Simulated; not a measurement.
System: MnS, space group Fm-3m.

```cif
data_structure
_symmetry_space_group_name_H-M 'P 1'
_symmetry_Int_Tables_number 1
_cell_length_a 3.6833
_cell_length_b 3.6833
_cell_length_c 7.3666
_cell_angle_alpha 60.000
_cell_angle_beta 60.000
_cell_angle_gamma 60.000
_cell_volume 70.67
loop_
_atom_site_label
_atom_site_type_symbol
_atom_site_fract_x
_atom_site_fract_y
_atom_site_fract_z
_atom_site_occupancy
Mn1 Mn 0.00000 0.00000 0.00000 1
Mn2 Mn 0.00000 0.00000 0.50000 1
S3 S 0.50000 0.50000 0.25000 1
S4 S 0.50000 0.50000 0.75000 1
```

Level of theory: LDA with U = 4 eV on Mn d; plane-wave spin-polarised DFT, collinear, default PAW files, self-consistent single point. Run with cutoff 420 eV, 10×10×5 k-mesh, Fermi-Dirac occupations, smearing width 0.1 eV, search for lower states off, initial order antiferro q=(0,0,1/2) +-, supercell matrix ([1, 0, 0], [0, 1, 0], [0, 0, 2]), start orbitals matrices of the lowest run so far, starting moments 4.5 -4.5 0 0 μB. Functional: LDA with U = 4 eV on Mn d. The cell is a database entry; whether it is the phase that this substance takes at low temperature was not checked, so the results belong to this structure alone. The program's own search for lower states was off in the run that this rests on.

The database entry behind the starting cell differs from later determinations by our own check (an axis about 0.2 % short against later determinations), so it need not match the best structure at ambient conditions.

Question: What does the calculation give for the site moment?

Opposed moments of equal size cancel, so the cell has no net moment. Symmetry leaves 2 kinds of site among the 4 atoms, and equivalent atoms carry values of equal size. Of the site moment by atom, the largest in size is 4.38 μB, on Mn1.

Site moment by atom:

```
atom  site moment (μB)
 Mn1              4.38
 Mn2             -4.38
  S3              0.00
  S4              0.00
```

Run time: 4.2 s on 2 threads of Arm Neoverse V2, shared host (SCF, LDA+U, spin-polarised, MnS, 4 atoms, k-mesh 10×10×5, cutoff 420 eV).

[Logs and program files are shortened in this print: banners, set-up blocks, solver, clock and traceback lines can be left out without a mark of their own.]

[Logs are printed without paths, hosts, clocks, repeated set-up lines and the standing remarks that a program may print on its own settings, such as how far it seeks lower states.]

[Hosts, paths, dates, database ids (printed as entryN), source tags and the programs' standing remarks are cut or masked in the printed files.]

[Where a cell is said to come from a database of computed structures, the database is the Materials Project.]
